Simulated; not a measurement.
## MnCl2 (Scacchite): which magnetic order is lowest

Does MnCl2 (Scacchite) prefer parallel or opposed moments?

Program: an electronic-structure code. Level of theory: PBEsol with U = 4 eV on Mn d; plane-wave spin-polarised DFT, collinear, PAW, self-consistent single point; PAW set soft_1. Results are calculated unless marked as measured.

The database entry behind the starting cell has ideal inner coordinates that were not refined, so it need not match the best structure at ambient conditions.

## 1. The structure

Symmetry: R-3m, No. 166, trigonal system. Conventional cell: a = 3.686 Å, b = 3.686 Å, c = 17.470 Å, α = 90.00°, β = 90.00°, γ = 120.00°. Mn has 6 Cl at 2.58 Å nearest. Nearest to Cl lie 3 Mn at 2.58 Å. Farther neighbours and most contacts between anions are not listed.

## 2. Run 1 (ferro +)

The density is converged from the given moments; the state reached depends on that start.

All moments start parallel, the simplest order.

input.yaml

```yaml
crystal:
  lattice:
    - [1.843, 1.0640565461, 5.8233333333]
    - [-1.843, 1.0640565461, 5.8233333333]
    - [0.0, -2.1281130922, 5.8233333333]
  atoms:
    - { symbol: Mn, position: [0.0, 0.0, 0.0], spin: 4.5 }
    - { symbol: Cl, position: [0.25, 0.25, 0.25] }
    - { symbol: Cl, position: [0.75, 0.75, 0.75] }
magnetization:
  spin_polarized: true
kpoints:
  mp_grid: { grid: [10, 10, 10] }
hamiltonian:
  xc: pbesol
  hubbard:
    sites: [{ species: Mn, l: d, u_eff: 4.0 }]
    projectors: ortho-atomic
  pseudopotentials: { kind: paw, paw: { folder: soft_1 }, xc_functional: pbe }
scf:
  occupations: { method: fermi_dirac, width: 0.05 }
checkpoint:
  write: ground.run
  compress: false
  write_wavefunctions: false
  write_every: 100000
```

Run with:

```sh
> dft run input.yaml --threads 4 --pin off --max-ram 8192MiB --backend cpu --events-out ev --progress --plain --runs-dir out
```

Numbers of over 12 decimals in the logs are rounded to 6 here.

The program printed:

```text
basis.fft_grid_basis auto: the FFT boxes are laid along the combinations [[1, 0, -1], [0, 1, -1], [0, 0, 1]] of the cell's own vectors, 3.686, 3.686 and 6.200 Å long. The dense box has 25×25×45 points. Along the cell's own vectors, as sized, it would have 45×45×45, 3.24 times as many. Of the 12 symmetry operations that the crystal satisfies within crystal.symmetry.tolerance (time reversal apart; of a slab, those that [...]
Engine: dft, aarch64-unknown-linux-gnu
Pseudopotentials: kind: paw
Pseudopotential: Mn, paw, valence charge 15, recommended cutoff 420 eV (normal), soft_1/Mn.paw
Pseudopotential: Cl, paw, valence charge 7, recommended cutoff 420 eV (normal), soft_1/Cl.paw
Functional definition: PBEsol
  exchange = pbesol_x
  correlation = pbesol_c
Crystal: 3 atoms, lattice volume = 68.519 Å³
Basis set: ecut = 420 eV, 1333 PW (Γ), FFT grids on a1−a3, a2−a3, a3
Bands: 21, of which v1, the nominal top of the filled ones, is band 15 counted from 1 (14 counted from 0)
Symmetry: 12 space group operations
Space group: R-3m (ITA 166), of the structure as read, at distance tolerance 4.1e-5 Å
Magnetic group: BNS 166.97 (UNI 1327), of the structure as read, at distance tolerance 4.1e-5 Å
k-points: 116 of 1000
Non-local potential: Mn, projectors of the file, l = 0: 3, l = 1: 2, l = 2: 3, l = 3: 1
Non-local potential: Cl, projectors of the file, l = 0: 2, l = 1: 2, l = 2: 1
PAW form: soft (Blöchl's): semilocal exchange-correlation on the pseudo side does not see the compensation charge
PAW frozen core: Mn, regenerated for the run's functional, and the local potential with it (the file was generated under x = pbe(κ = 0.804, μ = 0.219515), c = pbe(β = 0.066725))
PAW frozen core: Cl, regenerated for the run's functional, and the local potential with it (the file was generated under x = pbe(κ = 0.804, μ = 0.219515), c = pbe(β = 0.066725))
PAW one-centre angular grid: Mn, 590 points (default); XC on 64 Gauss nodes
PAW one-centre angular grid: Cl, 110 points (default); XC on 64 Gauss nodes
Initial density: superposition of atomic densities (chi_scale 0.1, normalization cell, long waves kept (reshape's long-wave potential 0.22 eV rms))
Starting moments: Σ|m| = 4.5 μB on 1 of 3 sites
Initial wavefunctions: pseudopotential atomic-orbital guess
Functional: x = pbesol(κ = 0.804, μ = 0.123457), c = pbesol(β = 0.046)
SCF iter   1: F=—  HF=-5999.858742 eV  |F-HF|=—  |Δ(HF+E_count)|=         —  Δρ=3.45e-1 (↑9.48e-2 ↓3.45e-1)  dr2=1.72e2  dr2_m=1.19e1  M=1.032 μB ∫|m|=1.465 μB  β_m=0.30  ethr=3.10e-3  ⟨swp⟩=6.5  Hψ=25496  notcnv=0
preconditioner: auto → Kerker (q_TF=auto, 2.364 Å⁻¹)  [metal: Δε(μ)=0.004 eV  Ē_g=10.485 eV  σ=0.050 eV  W_gap=0.02  n_scr=16 (ndim 8)  ℏωp=20.6 eV  f_vac=0.043  D(μ)=5.30/eV (n_scr^D=60)]
spin=Collinear: Kerker preconditioning applied to the charge; magnetization (m = ρ↑ − ρ↓) channel mixes plain (no charge-response kernel on spin).
SCF iter   2: F=—  HF=-5993.653878 eV  |F-HF|=—  |Δ(HF+E_count)|=    6.20e0  Δρ=8.99e-2 (↑4.28e-2 ↓8.99e-2)  dr2=5.17e0  dr2_m=1.19e0  M=5.000 μB ∫|m|=5.000 μB  β_m=1.00  ethr=3.10e-3  ⟨swp⟩=4.2  Hψ=14974  notcnv=0  defer=148
preconditioner: auto → none  [insulator: Δε(μ)=2.237 eV  Ē_g=11.178 eV  σ=0.050 eV  W_gap=1.00  n_scr=16 (ndim 8)  ℏωp=20.6 eV  f_vac=0.023  D(μ)=0.00/eV (n_scr^D=0)  ε∞_Penn≈4.4]
SCF iter   3: F=—  HF=-5992.229421 eV  |F-HF|=—  |Δ(HF+E_count)|=    1.42e0  Δρ=3.68e-2 (↑2.15e-2 ↓3.68e-2)  dr2=1.67e0  dr2_m=4.90e-2  M=5.000 μB ∫|m|=5.000 μB  β_m=1.00  ethr=3.10e-3  ⟨swp⟩=3.0  Hψ=12356  notcnv=0  defer=289
SCF iter   4: F=—  HF=-5992.172655 eV  |F-HF|=—  |Δ(HF+E_count)|=   5.68e-2  Δρ=1.76e-2 (↑9.13e-3 ↓1.76e-2)  dr2=4.70e-1  dr2_m=1.88e-2  M=5.000 μB ∫|m|=5.000 μB  β_m=0.30  ethr=3.10e-3  ⟨swp⟩=2.0  Hψ=10762  notcnv=0  defer=326
Mixer restart at iter 4: flushing history
spin-set hold released at iteration 4 (site moments contracting): the magnetisation degrees of freedom join the quasi-Newton model from the next iteration; the mixer history was flushed
SCF iter   5: F=—  HF=-5992.357090 eV  |F-HF|=—  |Δ(HF+E_count)|=   1.84e-1  Δρ=8.24e-3 (↑7.41e-3 ↓8.24e-3)  dr2=1.89e-2  dr2_m=2.98e-2  M=5.000 μB ∫|m|=5.000 μB  β_m=0.43  ethr=1.62e-3  ⟨swp⟩=3.5  Hψ=9076  notcnv=0  defer=326
SCF iter   6: F=—  HF=-5992.615591 eV  |F-HF|=—  |Δ(HF+E_count)|=   2.59e-1  Δρ=5.79e-3 (↑2.52e-3 ↓5.79e-3)  dr2=2.86e-2  dr2_m=6.81e-3  M=5.000 μB ∫|m|=5.000 μB  β_m=0.53  ethr=6.51e-5  ⟨swp⟩=2.7  Hψ=10690  notcnv=0  defer=330
SCF iter   7: F=—  HF=-5992.690310 eV  |F-HF|=—  |Δ(HF+E_count)|=   7.47e-2  Δρ=8.87e-4 (↑5.91e-4 ↓8.87e-4)  dr2=2.02e-3  dr2_m=7.73e-5  M=5.000 μB ∫|m|=5.000 μB  β_m=0.55  ethr=6.51e-5  ⟨swp⟩=2.8  Hψ=9410  notcnv=0  defer=330
SCF iter   8: F=—  HF=-5992.689752 eV  |F-HF|=—  |Δ(HF+E_count)|=   5.58e-4  Δρ=3.27e-4 (↑2.69e-4 ↓3.27e-4)  dr2=1.18e-4  dr2_m=4.41e-5  M=5.000 μB ∫|m|=5.000 μB  β_m=0.60  ethr=6.97e-6  ⟨swp⟩=2.1  Hψ=6774  notcnv=0  defer=330
SCF iter   9: F=—  HF=-5992.689707 eV  |F-HF|=—  |Δ(HF+E_count)|=   4.55e-5  Δρ=6.27e-5 (↑4.16e-5 ↓6.27e-5)  dr2=1.81e-6  dr2_m=1.27e-6  M=5.000 μB ∫|m|=5.000 μB  β_m=0.62  ethr=4.08e-7  ⟨swp⟩=2.0  Hψ=7685  notcnv=0  defer=330
SCF iter  10: F=—  HF=-5992.689708 eV  |F-HF|=—  |Δ(HF+E_count)|=   1.15e-6  Δρ=3.28e-5 (↑3.28e-5 ↓1.90e-5)  dr2=2.38e-7  dr2_m=3.75e-7  M=5.000 μB ∫|m|=5.000 μB  β_m=0.67  ethr=6.24e-9  ⟨swp⟩=2.0  Hψ=7755  notcnv=0  defer=330
iter 11 met the thresholds in force, and the SCF goes on: an eigenvalue changes by 0.66 meV, over its tolerance of 0.50 meV (output.eigenvalues, Limitations)
SCF iter  11: F=-5992.689708 eV  HF=-5992.689708 eV  |F-HF|=2.19e-9  |Δ(HF+E_count)|=   6.77e-8  Δρ=6.83e-6 (↑6.83e-6 ↓1.81e-6)  dr2=1.76e-8  dr2_m=1.00e-8  M=5.000 μB ∫|m|=5.000 μB  β_m=0.74  ethr=3.45e-10  ⟨swp⟩=3.0  Hψ=11118  notcnv=0
SCF iter  12: F=-5992.689708 eV  HF=-5992.689708 eV  |F-HF|=1.55e-11  |Δ(HF+E_count)|=   6.37e-9  Δρ=3.90e-7 (↑3.90e-7 ↓3.55e-7)  dr2=1.05e-10  dr2_m=5.61e-11  M=5.000 μB ∫|m|=5.000 μB  ethr=6.07e-11  ⟨swp⟩=1.0  Hψ=12863  notcnv=0
SCF 1 converged in 12 iterations: F = -5992.689708 eV  dr2 = 1.05e-10
  greatest PAW one-centre occupation: 1.000 electrons in one spin orbital (limit 2), on the Mn atom at site 0 (counted from 0), in its partial waves of l = 1
SCF converged after 12 iterations
an eigenvalue changed by more than its tolerance at an iteration that met the thresholds in force, so the SCF went on 1 time: the last check found none over its tolerance
Magnetization: 5.0000 μB (17.0000 up, 12.0000 down)
Absolute magnetization: 5.0000 μB (∫|ρ↑−ρ↓|, with the PAW one-centre terms)
Spin contamination: 0.0077 ħ² per cell (⟨S²⟩ above its minimum at these occupations)
Per-site moments (μB) at R_I (Å): [(4.513164, 1.063604), (0.058650, 1.063604), (0.058650, 1.063604)]
Free energy (F): -5992.689708 eV
Harris-Foulkes:  -5992.689708 eV  (|F-HF|=1.55e-11)
Internal energy: -5992.689708 eV  (E = F + TS)
E sigma→0 (E₀):  -5992.689708 eV
Fermi energy:    5.893787 eV
--- Per-component energies (eV) ---
  E_band       = -421.696030
  E_kinetic    = 614.615322
  E_local      = -3725.210361  (includes V_loc(G=0)·N_el)
  E_nonlocal   = 533.159167
  E_hartree    = 1446.904010
  E_xc         = -316.840981
  E_vxc        = -365.462428  (∫ρ·V_xc dr)
  E_hubbard    = 0.468833  (on-site DFT+U / exact-exchange correction)
  E_vhub       = -9.524982  (the Hubbard potential's part of the band-sum identity)
  E_paw        = -2586.614604  (= ΣΔE_a)
  E_vpaw       = -363.081079  (= ΣTr[D̂ρ^β])
  E_aug_tail   = 0.000305  (compensation charges beyond the density's cutoff)
  E_ewald      = -1959.497915
  E_core_change = 0.326515  (= ΣΔE_core)
  E_smearing   = -0.000000  (= −TS)
  E_closure    = 0.000000  (closes the sum)
  Σ components = -5992.689708   (vs F -5992.689708, Δ=0.00e0)
Occupation matrices written to <dir>
```

Run time: 6.7 s. Hardware: 4 threads of Arm Neoverse V1, shared host; peak memory 0.57 GiB.

The column dr2 measures how far the density is from self-consistency, as an energy; F and HF (Harris–Foulkes) agree once it is small.

Site moment by atom:

```csv
atom,site moment (μB)
Mn1,4.51
Cl2,0.06
Cl3,0.06
```

The run ends ferromagnetic, with moments up to 4.51 μB.

## 3. Run 2 (antiferro q=(0,0,1/2) +−)

Wavevectors q are in fractions of the reciprocal vectors of the first cell as typed.

Opposed moments come next; the k mesh has the same density, so that energies compare.

The shells start from the occupation matrices of the lowest run so far, in the hope that the orders share one orbital state.

This order needs a doubled cell of 6 atoms.

input.yaml

```yaml
crystal:
  lattice:
    - [1.843, 1.0640565461, 5.8233333333]
    - [-1.843, 1.0640565461, 5.8233333333]
    - [0.0, -4.2562261844, 11.6466666666]
  atoms:
    - { symbol: Mn, position: [0.0, 0.0, 0.0], spin: 4.5 }
    - { symbol: Mn, position: [0.0, 0.0, 0.5], spin: -4.5 }
    - { symbol: Cl, position: [0.25, 0.25, 0.125] }
    - { symbol: Cl, position: [0.25, 0.25, 0.625] }
    - { symbol: Cl, position: [0.75, 0.75, 0.375] }
    - { symbol: Cl, position: [0.75, 0.75, 0.875] }
magnetization:
  spin_polarized: true
kpoints:
  mp_grid: { grid: [10, 10, 5] }
hamiltonian:
  xc: pbesol
  hubbard:
    occupation_matrices:
      a0_more:
        matrix:
          - [0.998, 0.0, 0.0, 0.0, 0.0]
          - [0.0, 0.9972, 0.0, 0.0, 0.0005]
          - [0.0, 0.0, 0.9972, 0.0005, 0.0]
          - [0.0, 0.0, 0.0005, 0.9977, 0.0]
          - [0.0, 0.0005, 0.0, 0.0, 0.9977]
      a0_less:
        matrix:
          - [0.0191, 0.0, 0.0, 0.0, 0.0]
          - [0.0, 0.0648, 0.0, 0.0, -0.0344]
          - [0.0, 0.0, 0.0648, -0.0344, 0.0]
          - [0.0, 0.0, -0.0344, 0.0465, 0.0]
          - [0.0, -0.0344, 0.0, 0.0, 0.0465]
    sites:
      - { site: 0, l: d, u_eff: 4.0, starting_ns: [{ spin: up, occupation_matrix: a0_more }, { spin: down, occupation_matrix: a0_less }] }
      - { site: 1, l: d, u_eff: 4.0, starting_ns: [{ spin: up, occupation_matrix: a0_less }, { spin: down, occupation_matrix: a0_more }] }
    projectors: ortho-atomic
  pseudopotentials: { kind: paw, paw: { folder: soft_1 }, xc_functional: pbe }
scf:
  occupations: { method: fermi_dirac, width: 0.05 }
  lower_state_search: "off"
checkpoint:
  write: ground.run
  compress: false
  write_wavefunctions: false
  write_every: 100000
output:
  write_density: true
  write_potential: true
  elf: true
  volumetric_format: npy
```

The program printed:

```text
[...]
Crystal: 6 atoms, lattice volume = 137.039 Å³
Basis set: ecut = 420 eV, 2687 PW (Γ)
Bands: 41, of which v1, the nominal top of the filled ones, is band 29 counted from 1 (28 counted from 0)
Symmetry: 4 space group operations
[...]
k-points: 141 of 500
[...]
Starting moments: Σ|m| = 9 μB on 2 of 6 sites
Starting magnetic order: antiferromagnet; a translation exchanges its spin sublattices: spin-degenerate at every k-point
[...]
SCF iter   1: F=—  HF=-11999.682874 eV  |F-HF|=—  |Δ(HF+E_count)|=         —  Δρ=2.46e-1 (↑2.46e-1 ↓2.46e-1)  dr2=3.29e2  dr2_m=2.20e1  M=0.000 μB ∫|m|=3.151 μB  β_m=0.30  ethr=3.10e-3  ⟨swp⟩=7.1  Hψ=25526  notcnv=0  defer=52
[...]
SCF iter   2: F=—  HF=-11988.147236 eV  |F-HF|=—  |Δ(HF+E_count)|=    1.15e1  Δρ=6.88e-2 (↑6.88e-2 ↓6.88e-2)  dr2=9.72e0  dr2_m=2.35e0  M=0.000 μB ∫|m|=9.621 μB  β_m=1.00  ethr=3.10e-3  ⟨swp⟩=4.5  Hψ=16545  notcnv=0  defer=365
[...]
spin=Collinear: Resta preconditioning applied to the charge; magnetization (m = ρ↑ − ρ↓) channel mixes plain (no charge-response kernel on spin).
SCF iter   3: F=—  HF=-11984.982119 eV  |F-HF|=—  |Δ(HF+E_count)|=    3.17e0  Δρ=2.86e-2 (↑2.86e-2 ↓2.86e-2)  dr2=2.90e0  dr2_m=9.37e-2  M=0.000 μB ∫|m|=9.778 μB  β_m=1.00  ethr=3.10e-3  ⟨swp⟩=3.1  Hψ=13013  notcnv=0  defer=616
[...]
SCF iter  12: F=-11985.382712 eV  HF=-11985.382712 eV  |F-HF|=1.17e-8  |Δ(HF+E_count)|=   4.27e-7  Δρ=1.92e-6 (↑1.92e-6 ↓1.92e-6)  dr2=2.02e-8  dr2_m=9.59e-10  M=0.000 μB ∫|m|=9.788 μB  ethr=1.72e-10  ⟨swp⟩=12.4  Hψ=26369  notcnv=0
SCF 1 converged in 12 iterations: F = -11985.382712 eV  dr2 = 2.02e-8
[...]
SCF converged after 12 iterations
Magnetization: 0.0000 μB (29.0000 up, 29.0000 down)
Absolute magnetization: 9.7894 μB (∫|ρ↑−ρ↓|, with the PAW one-centre terms)
[...]
Per-site moments (μB) at R_I (Å): [(4.507032, 1.063604), (-4.507032, 1.063604), (0.018510, 1.063604), (-0.018510, 1.063604), (-0.018510, 1.063604), (0.018510, 1.063604)]
Free energy (F): -11985.382712 eV
[...]
Internal energy: -11985.382712 eV  (E = F + TS)
E sigma→0 (E₀):  -11985.382712 eV
Fermi energy:    5.976018 eV
[...]
--- Specified on-site occupations, and those of the state reported ---
  electrons in the specified blocks: 10.4590 specified, 10.4642 found
  site 1 (l=d) ↑: largest change of an orbital's occupation 0.0019; electrons 0.2417 specified, 0.2435 found; spectral distance 0.0012
  site 0 (l=d) ↓: largest change of an orbital's occupation 0.0019; electrons 0.2417 specified, 0.2435 found; spectral distance 0.0012
[...]
--- Band table (eV; the first three rows and the last of 282) ---
  k-point 0 ↑: bands = [... 25 lower, 2.9776, 3.2210, 3.6195, 3.6557, 8.0200, 8.1518, 8.6474, 8.7266, ... 8 higher]
  k-point 1 ↑: bands = [... 25 lower, 2.9142, 3.1230, 3.5636, 3.6665, 8.1410, 8.3976, 8.6504, 8.7456, ... 8 higher]
  k-point 2 ↑: bands = [... 25 lower, 2.7695, 2.8502, 3.5372, 3.6826, 8.1358, 8.6531, 8.7081, 8.8155, ... 8 higher]
  k-point 140 ↓: bands = [... 25 lower, 2.5578, 2.6217, 3.4271, 3.8808, 8.0483, 8.6500, 8.6528, 8.8403, ... 8 higher]
Occupation matrices written to <dir>
```

Elapsed: 19 s, on 4 threads; peak memory 1.4 GiB.

Site moment by atom:

```csv
atom,site moment (μB)
Mn1,4.51
Mn2,-4.51
Cl3,0.02
Cl4,-0.02
Cl5,-0.02
Cl6,0.02
```

The run ends antiferromagnetic, with moments up to 4.51 μB, 0.549 meV an atom below the first run in free energy.

## 4. Run 3 (antiferro q=(1/2,1/2,1/2) +−)

A self-consistent run from these starting moments shows which magnetic state they lead to.

The shells start from the occupation matrices of the lowest run so far, in the hope that the orders share one orbital state.

This order needs a doubled cell of 6 atoms.

This run holds the same structure in another cell (a 6.200 → 12.400 Å, b 6.200 → 11.839 Å, c 12.400 → 11.839 Å, α 34.6 → 17.9°, β 34.6 → 17.3°, γ 34.6 → 17.3°).

input.yaml

```yaml
crystal:
  lattice:
    - [3.686, 2.1281130922, 11.6466666666]
    - [0.0, 2.1281130922, 11.6466666666]
    - [1.843, -1.0640565461, 11.6466666666]
  atoms:
    - { symbol: Mn, position: [0.0, 0.0, 0.0], spin: 4.5 }
    - { symbol: Mn, position: [0.5, 0.0, 0.0], spin: -4.5 }
    - { symbol: Cl, position: [0.875, 0.25, 0.25] }
    - { symbol: Cl, position: [0.375, 0.25, 0.25] }
    - { symbol: Cl, position: [0.625, 0.75, 0.75] }
    - { symbol: Cl, position: [0.125, 0.75, 0.75] }
magnetization:
  spin_polarized: true
kpoints:
  mp_grid: { grid: [5, 10, 10] }
hamiltonian:
  xc: pbesol
  hubbard:
    occupation_matrices:
      a0_more:
        matrix:
          - [0.998, 0.0, -0.0001, 0.0001, 0.0]
          - [0.0, 0.9968, 0.0, 0.0, 0.0005]
          - [-0.0001, 0.0, 0.997, 0.0005, 0.0]
          - [0.0001, 0.0, 0.0005, 0.9977, 0.0]
          - [0.0, 0.0005, 0.0, 0.0, 0.9978]
      a0_less:
        matrix:
          - [0.0195, 0.0, 0.0004, -0.0002, 0.0]
          - [0.0, 0.0666, 0.0, 0.0, -0.0343]
          - [0.0004, 0.0, 0.0651, -0.0341, 0.0]
          - [-0.0002, 0.0, -0.0341, 0.0462, 0.0]
          - [0.0, -0.0343, 0.0, 0.0, 0.0461]
    sites:
      - { site: 0, l: d, u_eff: 4.0, starting_ns: [{ spin: up, occupation_matrix: a0_more }, { spin: down, occupation_matrix: a0_less }] }
      - { site: 1, l: d, u_eff: 4.0, starting_ns: [{ spin: up, occupation_matrix: a0_less }, { spin: down, occupation_matrix: a0_more }] }
    projectors: ortho-atomic
  pseudopotentials: { kind: paw, paw: { folder: soft_1 }, xc_functional: pbe }
scf:
  occupations: { method: fermi_dirac, width: 0.05 }
  lower_state_search: "off"
checkpoint:
  write: ground.run
  compress: false
  write_wavefunctions: false
  write_every: 100000
```

The program printed:

```text
[...]
Free energy (F): -11985.380784 eV
[...]
Internal energy: -11985.380784 eV  (E = F + TS)
E sigma→0 (E₀):  -11985.380784 eV
Fermi energy:    5.887182 eV
[...]
--- Specified on-site occupations, and those of the state reported ---
  electrons in the specified blocks: 10.4616 specified, 10.4634 found
[...]
Occupation matrices written to <dir>
[key lines of the parts left out:]
SCF converged after 12 iterations
Magnetization: 0.0000 μB (29.0000 up, 29.0000 down)
```

Wall time 17 s (4 threads); peak memory 1.7 GiB.

Site moment by atom:

```csv
atom,site moment (μB)
Mn1,4.51
Mn2,-4.51
Cl3,-0.06
Cl4,0.06
Cl5,0.06
Cl6,-0.06
```

The run ends antiferromagnetic, with moments up to 4.51 μB, 0.228 meV an atom below the first run in free energy.

[end of part 1 of 2]

[Logs and program files are shortened in this print: banners, set-up blocks, solver, clock and traceback lines can be left out without a mark of their own.]

[Logs are printed without paths, hosts, clocks, repeated set-up lines and the standing remarks that a program may print on its own settings, such as how far it seeks lower states.]

[Hosts, paths, dates, database ids (printed as entryN), source tags and the programs' standing remarks are cut or masked in the printed files.]

[Where a cell is said to come from a database of computed structures, the database is the Materials Project.]
